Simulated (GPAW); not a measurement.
LiF (Griceite), treated twice.

```cif
data_structure
_symmetry_space_group_name_H-M 'P 1'
_symmetry_Int_Tables_number 1
_cell_length_a 2.8482
_cell_length_b 2.8482
_cell_length_c 2.8482
_cell_angle_alpha 60.000
_cell_angle_beta 60.000
_cell_angle_gamma 60.000
_cell_volume 16.34
loop_
_atom_site_label
_atom_site_type_symbol
_atom_site_fract_x
_atom_site_fract_y
_atom_site_fract_z
_atom_site_occupancy
Li1 Li 0.00000 0.00000 0.00000 1
F2 F 0.50000 0.50000 0.50000 1
```

The cell and positions come from the Crystallography Open Database and are kept as given unless a step says otherwise.

The first (GPAW, G0W0 on PBE, PAW, 8×8×8 mesh, 85 bands, screening to 175 eV, Godby-Needs plasmon pole) moved the gap on the mesh from 9.07 eV to 13.30 eV.

**Question.** What gap does the second give (GPAW, G0W0 on PBE, PAW, 8×8×8 mesh, 85 bands, screening to 175 eV, full frequency, Hilbert transform)?

13.40 eV, that is +0.10 eV from the first. These two treatments agree here; that need not hold for other pole counts or grids.

These stock PAW sets were not made for GW.

In the G0W0 run levels were corrected at 1 k point alone, so a gap called «on the mesh» is the least over those, and an edge elsewhere would be missed.

Measured cost of this study's runs, whether or not they are used above (GPAW, PBE, LiF, 2 atoms, k-mesh 8×8×8, cutoff 600 eV), all on 8 MPI ranks of Intel Xeon 6975P-C (Granite Rapids), shared host:

| run | bands | screening cutoff | frequencies | wall time |
| --- | --- | --- | --- | --- |
| states at fixed density | 95 | – | – | 4 s |
| G0W0 | 85 | 175 eV | plasmon pole | 61 s |
| G0W0 | 85 | 175 eV | full frequency | 2.7 min |

Each time is that of one step. Some steps read the files of earlier runs, which need not all be listed here.

[Paths, hosts, dates, memory and timing lines, banners, echoed tables and standing remarks are left out of the program output.]

[Logs are printed without paths, hosts, clocks, repeated set-up lines and the standing remarks that a program may print on its own settings, such as how far it seeks lower states.]

[Runs of the session that timed out or met a known fault of the program may be left out.]

[Hosts, paths, dates, database ids (printed as entryN), source tags and the programs' standing remarks are cut or masked in the printed files.]
